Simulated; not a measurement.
# EuBPd3: parallel and opposed starts, part 2 of 2

Wanted: the moments of EuBPd3 and the energy of each order that was tried.

Plane-wave spin-polarised DFT; first run at r²SCAN with U = 3 eV on Eu f; each input names its own settings.

So far, largest site moment (μB): step 2 (order 1, typed as ferro +) 6.82.

## 3. Run 2 (antiferro q=(0,0,1/2) +−)

Level of this step: r²SCAN with U = 3 eV on Eu f; plane-wave spin-polarised DFT, collinear, default PAW files, self-consistent single point.

Wavevectors q are in fractions of the reciprocal vectors of the first cell as typed.

Opposed moments come next; the k mesh has the same density, so that energies compare.

The cell is doubled to 10 atoms to hold this order.

File input.yaml:

```yaml
crystal:
  lattice:
    - [4.196, 0.0, 0.0]
    - [0.0, 4.196, 0.0]
    - [0.0, 0.0, 8.392]
  atoms:
    - { symbol: Eu, position: [0.0, 0.0, 0.0], spin: 7.0 }
    - { symbol: Eu, position: [0.0, 0.0, 0.5], spin: -7.0 }
    - { symbol: B, position: [0.5, 0.5, 0.25] }
    - { symbol: B, position: [0.5, 0.5, 0.75] }
    - { symbol: Pd, position: [0.0, 0.5, 0.25] }
    - { symbol: Pd, position: [0.0, 0.5, 0.75] }
    - { symbol: Pd, position: [0.5, 0.0, 0.25] }
    - { symbol: Pd, position: [0.5, 0.0, 0.75] }
    - { symbol: Pd, position: [0.5, 0.5, 0.0] }
    - { symbol: Pd, position: [0.5, 0.5, 0.5] }
magnetization:
  spin_polarized: true
kpoints:
  mp_grid: { grid: [8, 8, 4] }
hamiltonian:
  xc: r2scan
  hubbard: { sites: [{ species: Eu, l: f, u_eff: 3.0 }] }
scf:
  occupations: { method: fermi_dirac, width: 0.15 }
  lower_state_search: "off"
checkpoint:
  write: ground.run
  compress: false
  write_wavefunctions: false
  write_every: 100000
```

Launch:

```bash
> dft run input.yaml --threads 4 --pin off --max-ram 8192MiB --backend cpu --events-out ev --progress --plain --runs-dir out
```

Numbers of over 12 decimals in the logs are rounded to 6 here.

The log of the run:

```text
[...]
Crystal: 10 atoms, lattice volume = 147.753 Å³
Basis set: ecut = 500 eV, 3751 PW (Γ), exchange–correlation on 128×128×256 points (64 copies of the dense FFT grid, shifted against one another)
Bands: 98, of which v1, the nominal top of the filled ones, is band 74 counted from 1 (73 counted from 0)
Symmetry: 16 space group operations
[...]
k-points: 45 of 256
[...]
Starting moments: Σ|m| = 14 μB on 2 of 10 sites
Starting magnetic order: antiferromagnet; a translation exchanges its spin sublattices: spin-degenerate at every k-point
[...]
SCF iter   1: F=-59720.753886 eV  HF=-59801.615575 eV  |F-HF|=8.09e1  |Δ(HF+E_count)|=         —  Δρ=2.34e-1 (↑2.34e-1 ↓2.34e-1)  dr2=1.00e2  dr2_τ=1.27e0  dr2_m=5.82e1  M=0.000 μB ∫|m|=15.785 μB  β_m=1.00  ethr=3.10e-3  ⟨swp⟩=5.9  Hψ=16253  notcnv=0  defer=7
[...]
SCF iter  22: F=-59792.159548 eV  HF=-59792.159548 eV  |F-HF|=2.88e-8  |Δ(HF+E_count)|=   2.06e-8  Δρ=4.07e-6 (↑4.07e-6 ↓4.07e-6)  dr2=5.91e-8  dr2_τ=5.80e-11  dr2_m=1.00e-8  M=0.000 μB ∫|m|=14.245 μB  ethr=2.52e-11  ⟨swp⟩=1.0  Hψ=10186  notcnv=0
SCF 1, on 98 bands, converged in 22 iterations: F = -59792.159548 eV; the run's SCF on all bands comes behind
[...]
SCF converged after 22 iterations
Magnetization: 0.0000 μB (74.0000 up, 74.0000 down)
Absolute magnetization: 14.2525 μB (∫|ρ↑−ρ↓|, with the PAW one-centre terms)
[...]
Per-site moments (μB) at R_I (Å): [(6.818991, 1.223896), (-6.818991, 1.223896), (8.851675263526636e-18, 0.865425), (-5.849911449897e-18, 0.865425), (-5.913149119794801e-17, 0.865425), (5.554035165464893e-17, 0.865425), (-7.798923731783242e-17, 0.865425), (7.439809777453317e-17, 0.865425), (-0.014438, 0.865425), (0.014438, 0.865425)]
Free energy (F): -59792.159548 eV
[...]
Internal energy: -59791.679937 eV  (E = F + TS)
E sigma→0 (E₀):  -59791.919742 eV
Entropy (-TS):   -0.479611 eV (-47.961 meV/atom)
Fermi energy:    19.034053 eV
[...]
--- Band table (eV; the first three rows and the last of 90) ---
  k-point 0 ↑: bands = [... 70 lower, 18.2432, 18.2432, 18.3089, 18.3089, 18.3349, 19.5759, 19.5759, 21.5126, ... 20 higher]
  k-point 1 ↑: bands = [... 70 lower, 18.2371, 18.2371, 18.3316, 18.4052, 18.4052, 19.4293, 19.4293, 21.5325, ... 20 higher]
  k-point 2 ↑: bands = [... 70 lower, 18.2295, 18.2295, 18.3254, 18.9078, 18.9078, 19.0021, 19.0021, 21.5524, ... 20 higher]
  k-point 44 ↓: bands = [... 70 lower, 18.3867, 19.0811, 19.0811, 19.0852, 19.1059, 19.1059, 19.2352, 19.8950, ... 20 higher]
[...]
Bands: 99, of which v1, the nominal top of the filled ones, is band 74 counted from 1 (73 counted from 0)
[...]
SCF iter   2: F=-59792.159548 eV  HF=-59792.159548 eV  |F-HF|=2.15e-9  |Δ(HF+E_count)|=   3.61e-8  Δρ=7.85e-7 (↑7.85e-7 ↓7.85e-7)  dr2=4.33e-9  dr2_τ=1.00e-10  dr2_m=1.02e-10  M=0.000 μB ∫|m|=14.245 μB  ethr=4.05e-11  ⟨swp⟩=7.3  Hψ=16038  notcnv=0
SCF 2 converged in 2 iterations: F = -59792.159548 eV  dr2 = 4.33e-9
[...]
SCF converged after 24 iterations (22 of them on 98 bands)
Magnetization: 0.0000 μB (74.0000 up, 74.0000 down)
Absolute magnetization: 14.2524 μB (∫|ρ↑−ρ↓|, with the PAW one-centre terms)
[...]
Per-site moments (μB) at R_I (Å): [(6.818963, 1.223896), (-6.818963, 1.223896), (-1.1239760544701363e-18, 0.865425), (4.125659271437627e-18, 0.865425), (-6.125190438625793e-17, 0.865425), (5.766079461705252e-17, 0.865425), (-6.060623044343284e-17, 0.865425), (5.701512067422745e-17, 0.865425), (-0.014438, 0.865425), (0.014438, 0.865425)]
Free energy (F): -59792.159548 eV
[...]
Internal energy: -59791.679910 eV  (E = F + TS)
E sigma→0 (E₀):  -59791.919729 eV
Entropy (-TS):   -0.479637 eV (-47.964 meV/atom)
Fermi energy:    19.034057 eV
[...]
--- Band table (eV; the first three rows and the last of 90) ---
  k-point 0 ↑: bands = [... 70 lower, 18.2433, 18.2433, 18.3090, 18.3090, 18.3350, 19.5759, 19.5759, 21.5126, ... 21 higher]
  k-point 1 ↑: bands = [... 70 lower, 18.2372, 18.2372, 18.3316, 18.4052, 18.4052, 19.4293, 19.4293, 21.5325, ... 21 higher]
  k-point 2 ↑: bands = [... 70 lower, 18.2295, 18.2295, 18.3255, 18.9078, 18.9078, 19.0021, 19.0021, 21.5524, ... 21 higher]
  k-point 44 ↓: bands = [... 70 lower, 18.3867, 19.0811, 19.0811, 19.0852, 19.1059, 19.1059, 19.2352, 19.8950, ... 21 higher]
Occupation matrices written to <dir>
```

Run time: 48 s. Hardware: 4 threads of Arm Neoverse V2, shared host; peak memory 1.9 GiB; 3.1 min of CPU time.

Site moment by atom:

```csv
atom,site moment (μB)
Eu1,6.82
Eu2,-6.82
B3,0.00
B4,0.00
Pd5,0.00
Pd6,0.00
Pd7,0.00
Pd8,0.00
Pd9,-0.01
Pd10,0.01
```

The run ends antiferromagnetic, with moments up to 6.82 μB, 0.527 meV an atom below the first run in free energy.

## 4. Run 3 (antiferro q=(0,1/2,1/2) +−)

A self-consistent run from these starting moments shows which magnetic state they lead to.

The cell is doubled to 10 atoms to hold this order.

This run holds the same structure in another cell (b 4.196 → 8.392 Å, c 8.392 → 5.934 Å, α 90.0 → 45.0°).

input.yaml, the sections that differ from step 3:

```yaml
crystal:
  lattice:
    - [4.196, 0.0, 0.0]
    - [0.0, 8.392, 0.0]
    - [0.0, 4.196, 4.196]
  atoms:
    - { symbol: Eu, position: [0.0, 0.0, 0.0], spin: 7.0 }
    - { symbol: Eu, position: [0.0, 0.5, 0.0], spin: -7.0 }
    - { symbol: B, position: [0.5, 0.0, 0.5] }
    - { symbol: B, position: [0.5, 0.5, 0.5] }
    - { symbol: Pd, position: [0.0, 0.0, 0.5] }
    - { symbol: Pd, position: [0.0, 0.5, 0.5] }
    - { symbol: Pd, position: [0.5, 0.75, 0.5] }
    - { symbol: Pd, position: [0.5, 0.25, 0.5] }
    - { symbol: Pd, position: [0.5, 0.25, 0.0] }
    - { symbol: Pd, position: [0.5, 0.75, 0.0] }
kpoints:
  mp_grid: { grid: [8, 4, 8] }
# magnetization, hamiltonian, scf, checkpoint: as in step 3
```

The log of the run:

```text
[...]
Crystal: 10 atoms, lattice volume = 147.753 Å³
Basis set: ecut = 500 eV, 3787 PW (Γ), exchange–correlation on 128×256×180 points (64 copies of the dense FFT grid, shifted against one another)
Bands: 98, of which v1, the nominal top of the filled ones, is band 74 counted from 1 (73 counted from 0)
Symmetry: 16 space group operations
[...]
k-points: 45 of 256
[...]
k-point 1 ↑: bands = [... 70 lower, 18.1959, 18.2941, 18.3311, 18.4039, 18.4084, 19.0320, 19.8194, 21.2135, ... 21 higher]
  k-point 2 ↑: bands = [... 70 lower, 18.2369, 18.2687, 18.3230, 18.9406, 18.9574, 19.1711, 20.5030, 20.8780, ... 21 higher]
  k-point 44 ↓: bands = [... 70 lower, 18.2126, 18.2978, 18.3576, 19.2142, 19.3806, 19.6044, 19.8807, 20.9332, ... 21 higher]
Occupation matrices written to <dir>
[key lines of the parts left out:]
SCF converged after 25 iterations (23 of them on 98 bands)
Magnetization: 0.0000 μB (74.0000 up, 74.0000 down)
Free energy (F): -59792.165265 eV
Fermi energy:    19.034250 eV
```

It took 59 s on 4 threads; peak memory 2 GiB.

Site moment by atom:

```csv
atom,site moment (μB)
Eu1,6.82
Eu2,-6.82
B3,0.00
B4,0.00
Pd5,0.00
Pd6,0.00
Pd7,0.00
Pd8,0.00
Pd9,0.00
Pd10,0.00
```

The run ends antiferromagnetic, with moments up to 6.82 μB, 1.10 meV an atom below the first run in free energy.

## 5. Run 4 (antiferro q=(1/2,1/2,1/2) +−)

The cell is doubled to 10 atoms to hold this order.

This run holds the same structure in another cell (a 4.196 → 8.392 Å, b 8.392 → 5.934 Å, α 45.0 → 60.0°, β 90.0 → 45.0°, γ 90.0 → 45.0°).

input.yaml, the sections that differ from step 4:

```yaml
crystal:
  lattice:
    - [8.392, 0.0, 0.0]
    - [4.196, 4.196, 0.0]
    - [4.196, 0.0, 4.196]
  atoms:
    - { symbol: Eu, position: [0.0, 0.0, 0.0], spin: 7.0 }
    - { symbol: Eu, position: [0.5, 0.0, 0.0], spin: -7.0 }
    - { symbol: B, position: [0.75, 0.5, 0.5] }
    - { symbol: B, position: [0.25, 0.5, 0.5] }
    - { symbol: Pd, position: [0.5, 0.5, 0.5] }
    - { symbol: Pd, position: [0.0, 0.5, 0.5] }
    - { symbol: Pd, position: [0.0, 0.0, 0.5] }
    - { symbol: Pd, position: [0.5, 0.0, 0.5] }
    - { symbol: Pd, position: [0.0, 0.5, 0.0] }
    - { symbol: Pd, position: [0.5, 0.5, 0.0] }
kpoints:
  mp_grid: { grid: [4, 8, 8] }
# magnetization, hamiltonian, scf, checkpoint: as in step 4
```

The log of the run:

```text
[...]
Crystal: 10 atoms, lattice volume = 147.753 Å³
Basis set: ecut = 500 eV, 3719 PW (Γ), exchange–correlation on 256×180×180 points (64 copies of the dense FFT grid, shifted against one another)
Bands: 98, of which v1, the nominal top of the filled ones, is band 74 counted from 1 (73 counted from 0)
Symmetry: 48 space group operations
[...]
k-points: 19 of 256
[...]
k-point 1 ↑: bands = [... 70 lower, 18.2282, 18.2324, 18.3682, 18.3682, 19.3825, 19.3825, 19.7274, 20.1508, ... 21 higher]
  k-point 2 ↑: bands = [... 70 lower, 18.2193, 18.2994, 18.9492, 18.9492, 19.0972, 19.0972, 19.1525, 19.9776, ... 21 higher]
  k-point 18 ↓: bands = [... 70 lower, 18.2464, 18.2836, 18.2836, 19.1685, 19.1685, 19.2371, 19.2371, 21.5686, ... 21 higher]
Occupation matrices written to <dir>
[key lines of the parts left out:]
SCF converged after 25 iterations (23 of them on 98 bands)
Magnetization: 0.0000 μB (74.0000 up, 74.0000 down)
Free energy (F): -59792.154498 eV
Fermi energy:    19.033146 eV
```

Elapsed: 32 s, on 4 threads; peak memory 1.6 GiB; 2.1 min of CPU time.

The run ends antiferromagnetic, with moments up to 6.81 μB.

## 6. The states side by side

Lowest of the starts tried; no proof of the ground state. Ranking, by row:

```csv
typed order,final state,order kept,energy over the lowest (meV an atom),energy (meV a magnetic atom),largest moment (μB),net moment (μB a cell),atoms
"antiferro q=(0,1/2,1/2) +-",antiferromagnetic,yes,0,0,6.82,0,10
"antiferro q=(0,0,1/2) +-",antiferromagnetic,yes,0.572,2.859,6.819,0,10
"antiferro q=(1/2,1/2,1/2) +-",antiferromagnetic,yes,1.077,5.384,6.812,0,10
ferro +,ferromagnetic,yes,1.099,5.495,6.817,7.056,5
```

## 7. Outcome

```
lowest state found                : antiferromagnetic (typed antiferro q=(0,1/2,1/2) +−)
largest site moment in that state : 6.82 μB
net moment a cell in that state   : 0 μB
next state                        : antiferromagnetic, 2.86 meV a magnetic atom higher
```

What this shows: Of the runs that finished, the antiferromagnetic state from the start «antiferro q=(0,1/2,1/2) +−» lies lowest, with moments up to 6.82 μB, 2.9 meV a magnetic atom below the next, another antiferromagnetic state. The moments on Eu change by no more than 1 % between the orders, so they keep their size. These are free energies at a smearing of 0.15 eV; extrapolated to zero width the step to the next state is 4.64 meV a magnetic atom.

Caveats: Only free energies at a smearing of 0.15 eV are compared; with states at the Fermi level the differences shift at zero width. Only 4 distinct collinear end states were compared; further patterns, canted and longer-period orders are not in the ranking. The cell is a database entry; whether it is the phase that this substance takes at low temperature was not checked, so the results belong to this structure alone. The program's own search for lower states was off in the run that this rests on. The 4f shell is half filled, so it carries no orbital moment to first order.

[Logs and program files are shortened in this print: banners, set-up blocks, solver, clock and traceback lines can be left out without a mark of their own.]

[Logs are printed without paths, hosts, clocks, repeated set-up lines and the standing remarks that a program may print on its own settings, such as how far it seeks lower states.]

[Hosts, paths, dates, database ids (printed as entryN), source tags and the programs' standing remarks are cut or masked in the printed files.]

[Where a cell is said to come from a database of computed structures, the database is the Materials Project.]
